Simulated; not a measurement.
## How many bands does the GW gap of LaTaN2O (C2/m) need?

How do accuracy and time trade against each other in G0W0 on LaTaN2O (C2/m)?

Method: G0W0 on LDA, plane waves, PAW.

### Step 1. The starting structure

The structure is monoclinic, space group C2/m (No. 12). Conventional cell: a = 7.967 Å, b = 8.071 Å, c = 5.735 Å, α = 90.00°, β = 133.64°, γ = 90.00°. Nearest to La lie 7 N at 2.47 to 3.17 Å and 4 O at 2.60 to 3.24 Å. Nearest to Ta lie 2 O at 2.05 Å and 4 N at 2.08 Å. N has 2 Ta at 2.08 Å and 4 La at 2.71 to 2.97 Å nearest. Nearest to N lie 2 Ta at 2.08 Å and 3 La at 2.47 to 3.17 Å. Nearest to O lie 2 Ta at 2.05 Å and 4 La at 2.60 to 3.24 Å. Farther neighbours and most contacts between anions are not listed.

Coordinates:

```xyz
10
Lattice="3.9835 -4.0354 0.0000 3.9835 4.0354 0.0000 -3.9577 0.0000 4.1501" Properties=species:S:1:pos:R:3 pbc="T T T"
La   -0.0179    0.0000    2.1037
La    4.0271    0.0000    2.0464
Ta    1.9917    2.0177    0.0000
Ta    1.9917   -2.0177    0.0000
N     2.0046    2.1694    2.0750
N     2.4690    0.0000    0.1306
N     2.0046   -2.1694    2.0750
N     1.5402    0.0000    4.0194
O     3.9835   -2.5092    0.0000
O     3.9835    2.5092    0.0000
```

The cell and positions are those that the Materials Project relaxed with its own functionals (PBE, PBE+U or r2SCAN), kept fixed. Spin-orbit coupling is left out unless a step names it. The default PAW set here is soft_2. Its files were made with PBE.

### Step 2. 120 empty bands, screening to 54 eV

Now the one-shot GW correction: screening in the RPA, then the self-energy of the levels asked for.

Contents of input.yaml:

```yaml
crystal:
  lattice:
    - [3.983451, -4.035399, 0.0]
    - [3.983451, 4.035399, 0.0]
    - [-3.95767, 0.0, 4.150066]
  atoms:
    - { symbol: La, position: [0.249566, 0.249566, 0.506906] }
    - { symbol: La, position: [0.750434, 0.750434, 0.493094] }
    - { symbol: Ta, position: [0.0, 0.5, 0.0] }
    - { symbol: Ta, position: [0.5, 0.0, 0.0] }
    - { symbol: "N", position: [0.2312, 0.7688, 0.5] }
    - { symbol: "N", position: [0.325549, 0.325549, 0.031479] }
    - { symbol: "N", position: [0.7688, 0.2312, 0.5] }
    - { symbol: "N", position: [0.674451, 0.674451, 0.968521] }
    - { symbol: O, position: [0.810894, 0.189106, 0.0] }
    - { symbol: O, position: [0.189106, 0.810894, 0.0] }
kpoints:
  mp_grid: { grid: [4, 4, 4] }
hamiltonian:
  xc: lda
scf:
  occupations: { method: fixed }
gw:
  n_empty_bands: 120
  ecut_chi: 54
  qp_bands: [v3, c3]
  qp_kpoints: band_edges
  screening: { model: contour_deformation }
```

Launch:

```
$ dft run input.yaml --threads 3 --pin off --max-ram 92160MiB --backend cuda --events-out ev --progress --plain --runs-dir out --devices 1 --max-vram 13GiB
```

Numbers of over 12 decimals in the logs are rounded to 6 here.

The program printed:

```text
GPUs: using 1 of 1 available (devices: 1).
Engine: dft, x86_64-unknown-linux-gnu
Pseudopotentials: kind: paw
Pseudopotential: La, paw, valence charge 11, recommended cutoff 420 eV (normal), La.paw
Pseudopotential: Ta, paw, valence charge 13, recommended cutoff 420 eV (normal), Ta.paw
Pseudopotential: N, paw, valence charge 5, recommended cutoff 420 eV (normal), N.paw
Pseudopotential: O, paw, valence charge 6, recommended cutoff 420 eV (normal), O.paw
Functional definition: SPW92
  exchange = slater_x
  correlation = pw_c
device memory: the entry about to start is reckoned to put 2.2 GiB on a device that reports 71.1 GiB free (of which the cap on the GPU budget leaves the run 13.0 GiB)
GPU FFT provider: cuFFT
GPU libraries: cuBLAS 13.8.2, cuFFT 12.4.0, cuSOLVER 12.3.4
Crystal: 10 atoms, lattice volume = 133.423 Å³
Basis set: ecut = 420 eV, 2631 PW (Γ)
Bands: 50, of which v1, the nominal top of the filled ones, is band 40 counted from 1 (39 counted from 0)
Symmetry: 4 space group operations
Space group: C2/m (ITA 12), of the structure as read, at distance tolerance 5.1e-5 Å
k-points: 24 of 64
Non-local potential: La, projectors of the file, l = 0: 3, l = 1: 2, l = 2: 2, l = 3: 3
Non-local potential: Ta, projectors of the file, l = 0: 3, l = 1: 2, l = 2: 2, l = 3: 1
Non-local potential: N, projectors of the file, l = 0: 2, l = 1: 2, l = 2: 1
Non-local potential: O, projectors of the file, l = 0: 2, l = 1: 2, l = 2: 1
PAW form: soft (Blöchl's): semilocal exchange-correlation on the pseudo side does not see the compensation charge
PAW frozen core: La, regenerated for the run's functional, and the local potential with it (the file was generated under x = pbe(κ = 0.804, μ = 0.219515), c = pbe(β = 0.066725))
PAW frozen core: Ta, regenerated for the run's functional, and the local potential with it (the file was generated under x = pbe(κ = 0.804, μ = 0.219515), c = pbe(β = 0.066725))
PAW frozen core: N, regenerated for the run's functional, and the local potential with it (the file was generated under x = pbe(κ = 0.804, μ = 0.219515), c = pbe(β = 0.066725))
PAW frozen core: O, regenerated for the run's functional, and the local potential with it (the file was generated under x = pbe(κ = 0.804, μ = 0.219515), c = pbe(β = 0.066725))
PAW one-centre angular grid: La, 590 points (default); XC on 64 Gauss nodes
PAW one-centre angular grid: Ta, 590 points (default); XC on 64 Gauss nodes
PAW one-centre angular grid: N, 110 points (default); XC on 64 Gauss nodes
PAW one-centre angular grid: O, 110 points (default); XC on 64 Gauss nodes
Initial density: superposition of atomic densities (neutral atoms: chi_scale 0, normalization atom), corrected by the library's trained network
Initial wavefunctions: pseudopotential atomic-orbital guess
GPU buffer pool allocated for 64000 grid points (all kernels)
GPU transforms: local potential and band sums: pruned to the plane-wave sphere, on 40×40×40
Functional: x = slater, c = lda
SCF iter   1: F=—  HF=-34139.031156 eV  |F-HF|=—  |Δ(HF+E_count)|=         —  Δρ=1.35e-2  dr2=2.35e-1  ethr=1.77e-3  ⟨swp⟩=3.8  Hψ=4070  notcnv=0  defer=177
preconditioner: auto → Resta (q_TF=auto, 2.505 Å⁻¹)  ε∞=6.6  [insulator: Δε(μ)=0.471 eV  Ē_g=10.559 eV  n_scr=26 (ndim 8)  ℏωp=24.9 eV  f_vac=0.000  ε∞_Penn≈6.6]
SCF iter   2: F=—  HF=-34138.983944 eV  |F-HF|=—  |Δ(HF+E_count)|=   4.72e-2  Δρ=4.78e-3  dr2=1.42e-2  ethr=2.93e-4  ⟨swp⟩=2.9  Hψ=2245  notcnv=0  defer=183
SCF iter   3: F=—  HF=-34138.980839 eV  |F-HF|=—  |Δ(HF+E_count)|=   3.10e-3  Δρ=2.14e-3  dr2=2.97e-3  ethr=1.78e-5  ⟨swp⟩=2.9  Hψ=1901  notcnv=0  defer=192
SCF iter   4: F=—  HF=-34138.980234 eV  |F-HF|=—  |Δ(HF+E_count)|=   6.05e-4  Δρ=3.80e-4  dr2=1.30e-4  ethr=3.71e-6  ⟨swp⟩=2.6  Hψ=1918  notcnv=0  defer=192
SCF iter   5: F=—  HF=-34138.980219 eV  |F-HF|=—  |Δ(HF+E_count)|=   1.48e-5  Δρ=1.34e-4  dr2=2.38e-5  ethr=1.63e-7  ⟨swp⟩=2.0  Hψ=1907  notcnv=0  defer=192
SCF iter   6: F=—  HF=-34138.980216 eV  |F-HF|=—  |Δ(HF+E_count)|=   3.61e-6  Δρ=4.24e-5  dr2=2.27e-6  ethr=2.97e-8  ⟨swp⟩=2.0  Hψ=1887  notcnv=0  defer=183
SCF iter   7: F=—  HF=-34138.980215 eV  |F-HF|=—  |Δ(HF+E_count)|=   1.82e-7  Δρ=9.74e-6  dr2=1.40e-7  ethr=2.84e-9  ⟨swp⟩=2.0  Hψ=1626  notcnv=0  defer=183
SCF iter   8: F=-34138.980215 eV  HF=-34138.980215 eV  |F-HF|=1.86e-9  |Δ(HF+E_count)|=  9.82e-10  Δρ=2.05e-6  dr2=7.40e-9  ethr=1.25e-10  ⟨swp⟩=14.7  Hψ=4932  notcnv=0
SCF 1 converged in 8 iterations: F = -34138.980215 eV  dr2 = 7.40e-9
  greatest PAW one-centre occupation: 1.000 electrons in one spin orbital (limit 2), on the Ta atom at site 3 (counted from 0), in its partial waves of l = 0
device memory: the entry about to start is reckoned to put 2.2 GiB (of the 2.5 GiB reckoned in all, the device holds 0.3 GiB already) on a device that reports 66.0 GiB free (of which the cap on the GPU budget leaves the run 12.8 GiB)
NSCF: frozen V_eff on 24 k-points, pencils in batches of 32, up to order 200
the band table was solved once the SCF had ended and its energy, with any forces and stress, was formed, with the checks that follow a solve (4855 applications of the Hamiltonian). They found nothing against the state; the energy, forces and stress were not computed again (output.eigenvalues in the input reference)
[...]
NSCF: frozen V_eff on 1 k-points
device memory: the entry about to start is reckoned to put 0.8 GiB on a device that reports 50.6 GiB free (of which the cap on the GPU budget leaves the run 13.0 GiB)
NSCF: frozen V_eff on 1 k-points
device memory: the entry about to start is reckoned to put 0.8 GiB on a device that reports 50.6 GiB free (of which the cap on the GPU budget leaves the run 13.0 GiB)
NSCF: frozen V_eff on 1 k-points
device memory: the entry about to start is reckoned to put 0.8 GiB on a device that reports 50.6 GiB free (of which the cap on the GPU budget leaves the run 13.0 GiB)
NSCF: frozen V_eff on 1 k-points
SCF converged after 8 iterations
Free energy (F): -34138.980215 eV
Harris-Foulkes:  -34138.980215 eV  (|F-HF|=1.86e-9)
Internal energy: -34138.980215 eV  (E = F + TS)
E sigma→0 (E₀):  -34138.980215 eV
Fermi energy:    13.285472 eV
--- Per-component energies (eV) ---
  E_band       = -227.292952
  E_kinetic    = 1975.656203
  E_local      = -3259.381732  (includes V_loc(G=0)·N_el)
  E_nonlocal   = 526.731875
  E_hartree    = 1123.470861
  E_xc         = -1092.685822
  E_vxc        = -1192.632983  (∫ρ·V_xc dr)
  E_paw        = -27552.300404  (= ΣΔE_a)
  E_vpaw       = -524.614396  (= ΣTr[D̂ρ^β])
  E_aug_tail   = 0.005768  (compensation charges beyond the density's cutoff)
  E_ewald      = -5862.154222
  E_core_change = 1.677257  (= ΣΔE_core)
  E_smearing   = -0.000000  (= −TS)
  E_closure    = 0.000000  (closes the sum)
  Σ components = -34138.980215   (vs F -34138.980215, Δ=0.00e0)
--- Band table (eV; the first three rows and the last of 24) ---
  k-point 0: bands = [... 36 lower, 12.4351, 12.7293, 12.8786, 13.2855, 14.0539, 14.1727, 14.1770, 15.3033, ... 6 higher]
  k-point 1: bands = [... 36 lower, 11.9452, 12.1826, 12.4987, 12.8604, 14.2273, 15.2404, 15.2473, 15.7337, ... 6 higher]
  k-point 2: bands = [... 36 lower, 12.0408, 12.1144, 12.3807, 12.6866, 14.2945, 15.6906, 16.0305, 16.1491, ... 6 higher]
  k-point 23: bands = [... 36 lower, 11.1135, 13.0621, 13.1103, 13.2406, 14.0035, 15.7359, 15.8306, 16.2317, ... 6 higher]
--- G₀W₀: contour deformation, 7 samples at zero and on the imaginary axis and 1 off it, 64 q-points, 120 empty bands' worth ---
  eigenvalues of the whole cell's RPA ε∞ on this k-mesh (on a slab, of 1 + 4πα/V) = 8.8458, 16.8352, 21.6062; static W/v taken at q = 0 is 0.067257
  gw.qp_kpoints: band_edges: 22 of 24 stored k-points solved, in 2 passes; an edge of the gap read off the rows below is read off those points alone
    valence top: of the k-points left out ik 4 came nearest to being solved in a further pass, in band 40 (counted from 1, as in the quasiparticle table): it holds the edge there only if its correction is more favourable than any solved in that band by at least 0.697 eV; those differ by 0.173 eV
    conduction bottom: of the k-points left out ik 4 came nearest to being solved in a further pass, in band 43 (counted from 1, as in the quasiparticle table): it holds the edge there only if its correction is more favourable than any solved in that band by at least 1.792 eV; those differ by 1.736 eV
  `?` marks the rows in doubt; gw_qp.tsv's column doubts and the gw_qp event give each row's grounds
    ik  band        ε_KS         Σx   Σc(E_QP)       V_xc       Z   E_QP_lin       E_QP  E_QP is
     0    38     12.7293   -20.7163     3.0492   -18.3319  0.7339    13.3839    13.3941  root
     0    39     12.8786   -20.7868     3.0719   -18.3727  0.7378    13.5262    13.5364  root
     0    40     13.2855   -21.8950     3.3346   -19.2668  0.7394    13.9808    13.9918  root
     0    41     14.0539   -13.1023    -3.5793   -17.8341  0.7728    15.2230    15.2064  root
     0    42     14.1727   -13.3394    -3.5243   -18.1598  0.7616    15.4718    15.4688  root
     0    43     14.1770   -12.8471    -4.0129   -18.0651  0.7714    15.3953    15.3821  root
     1    38     12.1826   -20.5738     3.2932   -17.8589  0.7264    12.7515    12.7609  root
     1    39     12.4987   -22.1839     3.5340   -19.2540  0.7373    13.0936    13.1028  root
     1    40     12.8604   -20.1436     2.9163   -17.9261  0.7303    13.5475    13.5592  root
     1    41     14.2273   -12.8599    -4.2759   -18.4485  0.7708    15.5422    15.5400  root
     1    42     15.2404   -13.2614    -4.3477   -19.2077  0.7522    16.8305    16.8389  root
     1    43     15.2473   -13.5008    -4.7255   -19.9690  0.7471    16.9893    16.9900  root
     2    38     12.1144   -22.6031     3.9972   -19.1174  0.7328    12.6182    12.6260  root
     2    39     12.3807   -23.1151     3.9544   -19.7026  0.7369    12.9149    12.9226  root
     2    40     12.6866   -20.1795     3.0944   -17.6634  0.7310    13.2564    13.2650  root
     2    41     14.2945   -13.2533    -4.4475   -19.1621  0.7675    15.7474    15.7558  root
     2    42     15.6906   -15.6747    -5.3771   -23.2061  0.7290    17.8734    17.8449  root
     2    43     16.0305   -17.1167    -7.1437   -27.2013  0.7067    19.1805    18.9713  root ?
     3    38     12.2495   -20.6467     3.0804   -18.1795  0.7293    12.8525    12.8628  root
     3    39     12.7484   -20.8360     3.1093   -18.4295  0.7306    13.4387    13.4512  root
     3    40     12.9148   -20.7839     3.0527   -18.4370  0.7318    13.6087    13.6207  root
     3    41     14.5400   -12.3171    -4.1744   -17.7709  0.7654    15.8292    15.8194  root
     3    42     14.7862   -12.8250    -3.9075   -18.0309  0.7641    16.0886    16.0847  root
     3    43     14.9716   -13.3525    -4.2583   -19.0133  0.7574    16.3734    16.3741  root
     6    38     12.2771   -21.1572     3.2207   -18.5466  0.7304    12.8772    12.8872  root
[...]
22    42     15.6500   -14.9641    -4.8944   -21.7641  0.7365    17.5682    17.5556  root
    22    43     15.8748   -15.1579    -5.1416   -22.2231  0.7329    17.8172    17.7985  root
    23    38     13.0621   -21.7482     3.3772   -19.0269  0.7401    13.7082    13.7180  root
    23    39     13.1103   -22.0683     3.5050   -19.2235  0.7395    13.7603    13.7705  root
    23    40     13.2406   -19.9923     2.9280   -17.7550  0.7322    13.9200    13.9312  root
    23    41     14.0035   -13.4265    -4.0205   -18.9062  0.7714    15.4474    15.4627  root
    23    42     15.7359   -13.8012    -4.9017   -20.3651  0.7389    17.4056    17.3982  root
    23    43     15.8306   -14.5410    -4.7686   -20.8730  0.7403    17.4062    17.3940  root
```

Run time: 38 s. Hardware: 1 × NVIDIA H100 80GB HBM3 (shared by 6 runs) with 3 threads of AMD EPYC 7R13 (Zen 3), shared host; peak memory 1.4 GiB.

Reading the cycles: dr2 is the Hartree energy of the density residual (eV), the measure of convergence; HF is the Harris–Foulkes estimate of the energy, which meets the free energy F at convergence.

Numbers from this step:

| Quantity | Value |
| --- | --- |
| bands summed | 160 |
| RPA ε∞ on this mesh (eigenvalues) | 8.846, 16.84, 21.61 |
| plane waves in the screening matrix | 121 |
| q-points in the mesh | 64 |
| G0W0 gap on the mesh | 1.215 eV |
| k of the valence top | 0, 0, 0 |
| k of the conduction bottom | 0, 0, 0 |
| starting gap on the mesh | 0.5775 eV |
| Z at the valence top | 0.7394 |
| Z at the conduction bottom | 0.7728 |
| least direct G0W0 gap on the computed points | 1.215 eV |

The gap on the mesh goes from 0.58 eV to 1.21 eV, a correction of +0.64 eV, though a band edge has moved to another state.

### Step 3. 340 empty bands, screening to 108 eV

Another rung: the empty bands reach about as high as the screening cutoff, so the two stay in balance.

input.yaml, as its differences from that of step 2:

```diff
@@ -23,4 +23,4 @@
 gw:
-  n_empty_bands: 120
-  ecut_chi: 54
+  n_empty_bands: 340
+  ecut_chi: 108
   qp_bands: [v3, c3]
```

The program printed:

```text
GPUs: using 1 of 1 available (devices: 1).
[...]
GPU FFT provider: cuFFT
GPU libraries: cuBLAS 13.8.2, cuFFT 12.4.0, cuSOLVER 12.3.4
Crystal: 10 atoms, lattice volume = 133.423 Å³
Basis set: ecut = 420 eV, 2631 PW (Γ)
Bands: 50, of which v1, the nominal top of the filled ones, is band 40 counted from 1 (39 counted from 0)
Symmetry: 4 space group operations
[...]
k-points: 24 of 64
[...]
GPU buffer pool allocated for 64000 grid points (all kernels)
[...]
SCF iter   1: F=—  HF=-34139.031156 eV  |F-HF|=—  |Δ(HF+E_count)|=         —  Δρ=1.35e-2  dr2=2.35e-1  ethr=1.77e-3  ⟨swp⟩=3.8  Hψ=4070  notcnv=0  defer=177
[...]
SCF iter   8: F=-34138.980215 eV  HF=-34138.980215 eV  |F-HF|=1.86e-9  |Δ(HF+E_count)|=  9.82e-10  Δρ=2.05e-6  dr2=7.40e-9  ethr=1.25e-10  ⟨swp⟩=14.7  Hψ=4932  notcnv=0
SCF 1 converged in 8 iterations: F = -34138.980215 eV  dr2 = 7.40e-9
[...]
NSCF: frozen V_eff on 24 k-points, pencils in batches of 32, up to order 200
[...]
NSCF: frozen V_eff on 24 k-points
G₀W₀ screening: q 1/24
[... further progress lines ...]
[...]
SCF converged after 8 iterations
Free energy (F): -34138.980215 eV
[...]
Internal energy: -34138.980215 eV  (E = F + TS)
E sigma→0 (E₀):  -34138.980215 eV
Fermi energy:    13.285472 eV
[...]
--- Band table (eV; the first three rows and the last of 24) ---
  k-point 0: bands = [... 36 lower, 12.4351, 12.7293, 12.8786, 13.2855, 14.0539, 14.1727, 14.1770, 15.3033, ... 6 higher]
  k-point 1: bands = [... 36 lower, 11.9452, 12.1826, 12.4987, 12.8604, 14.2273, 15.2404, 15.2473, 15.7337, ... 6 higher]
  k-point 2: bands = [... 36 lower, 12.0408, 12.1144, 12.3807, 12.6866, 14.2945, 15.6906, 16.0305, 16.1491, ... 6 higher]
  k-point 23: bands = [... 36 lower, 11.1135, 13.0621, 13.1103, 13.2406, 14.0035, 15.7359, 15.8306, 16.2317, ... 6 higher]
[...]
0    38     12.7293   -20.7163     2.5989   -18.3319  0.7251    12.9426    12.9438  root
     0    39     12.8786   -20.7868     2.6090   -18.3727  0.7298    13.0723    13.0734  root
     0    40     13.2855   -21.8950     2.8357   -19.2668  0.7310    13.4917    13.4929  root
     0    41     14.0539   -13.1023    -4.0298   -17.8341  0.7667    14.7944    14.7559  root
     0    42     14.1727   -13.3394    -3.9847   -18.1598  0.7547    15.0297    15.0084  root
     0    43     14.1770   -12.8471    -4.4837   -18.0651  0.7653    14.9686    14.9113  root ?
     1    38     12.1826   -20.5738     2.8741   -17.8589  0.7180    12.3409    12.3418  root
     1    39     12.4987   -22.1839     3.0815   -19.2540  0.7303    12.6496    12.6503  root
     1    40     12.8604   -20.1436     2.4580   -17.9261  0.7210    13.0992    13.1009  root
[...]
2    43     16.0305   -17.1167    -7.6212   -27.2013  0.6982    18.6193    18.4938  root ?
[...]
23    40     13.2406   -19.9923     2.4582   -17.7550  0.7227    13.4601    13.4615  root
    23    41     14.0035   -13.4265    -4.4988   -18.9062  0.7656    15.0056    14.9844  root
    23    42     15.7359   -13.8012    -5.3736   -20.3651  0.7312    16.9538    16.9262  root
    23    43     15.8306   -14.5410    -5.2418   -20.8730  0.7323    16.9527    16.9208  root
```

Run time: 63 s. Hardware: 1 × NVIDIA H100 80GB HBM3 (shared by 6 runs) with 3 threads; peak memory 2.1 GiB; 1.8 min of CPU time.

This step gave:

```yaml
bands_summed: 380
rpa_eps_infinity_on_this_mesh_eigenvalues: 8.729, 16.68, 21.42
plane_waves_in_the_screening_matrix: 331
q_points_in_the_mesh: 64
g0w0_gap_on_the_mesh: 1.263 eV
k_of_the_valence_top: 0, 0, 0
k_of_the_conduction_bottom: 0, 0, 0
starting_gap_on_the_mesh: 0.5775 eV
z_at_the_valence_top: 0.7310
z_at_the_conduction_bottom: 0.7667
least_direct_g0w0_gap_on_the_computed_points: 1.263 eV
```

Against the run with 4×4×4 mesh, 120 empty bands, screening to 54 eV, the gap moves by +0.05 eV.

### Step 4. 731 empty bands, screening to 180 eV

input.yaml, as its differences from that of step 3:

```diff
@@ -23,4 +23,4 @@
 gw:
-  n_empty_bands: 340
-  ecut_chi: 108
+  n_empty_bands: 731
+  ecut_chi: 180.0
   qp_bands: [v3, c3]
```

The program printed:

```text
GPUs: using 1 of 1 available (devices: 1).
[...]
GPU FFT provider: cuFFT
GPU libraries: cuBLAS 13.8.2, cuFFT 12.4.0, cuSOLVER 12.3.4
Crystal: 10 atoms, lattice volume = 133.423 Å³
Basis set: ecut = 420 eV, 2631 PW (Γ)
Bands: 50, of which v1, the nominal top of the filled ones, is band 40 counted from 1 (39 counted from 0)
Symmetry: 4 space group operations
[...]
k-points: 24 of 64
[...]
13    42     15.0495   -13.8255    -4.9573   -19.5231  0.7409    15.8553    15.7898  root ?
[...]
23    40     13.2406   -19.9923     2.2014   -17.7550  0.7184    13.2046    13.2046  root
    23    41     14.0035   -13.4265    -4.6696   -18.9062  0.7635    14.8349    14.8136  root
    23    42     15.7359   -13.8012    -5.5790   -20.3651  0.7281    16.7508    16.7208  root
    23    43     15.8306   -14.5410    -5.4494   -20.8730  0.7292    16.7425    16.7133  root
[key lines of the parts left out:]
SCF converged after 8 iterations
Free energy (F): -34138.980215 eV
Fermi energy:    13.285472 eV
```

Run time: 2.3 min. Hardware: 1 × NVIDIA H100 80GB HBM3 (shared by 6 runs) with 3 threads; peak memory 4.2 GiB; 4.2 min of CPU time.

This step gave:

* bands summed: 771
* RPA ε∞ on this mesh (eigenvalues): 8.709, 16.66, 21.39
* plane waves in the screening matrix: 733
* G0W0 gap on the mesh: 1.397 eV
* k of the valence top: -0.5, -0.5, -0.5
* k of the conduction bottom: 0, 0, 0
* starting gap on the mesh: 0.5775 eV
* least direct G0W0 gap on the computed points: 1.406 eV

Against the run with 4×4×4 mesh, 340 empty bands, screening to 108 eV, the gap moves by +0.13 eV.

(Part 1 of 2 ends here.)

[Paths, hosts, dates, memory and timing lines, banners, echoed tables and standing remarks are left out of the program output.]

[Logs are printed without paths, hosts, clocks, repeated set-up lines and the standing remarks that a program may print on its own settings, such as how far it seeks lower states.]

[Runs of the session that timed out or met a known fault of the program may be left out.]

[Cells called generated may have been cut or substituted from an entry of the Crystallography Open Database or the Materials Project.]

[Hosts, paths, dates, database ids (printed as entryN), source tags and the programs' standing remarks are cut or masked in the printed files.]
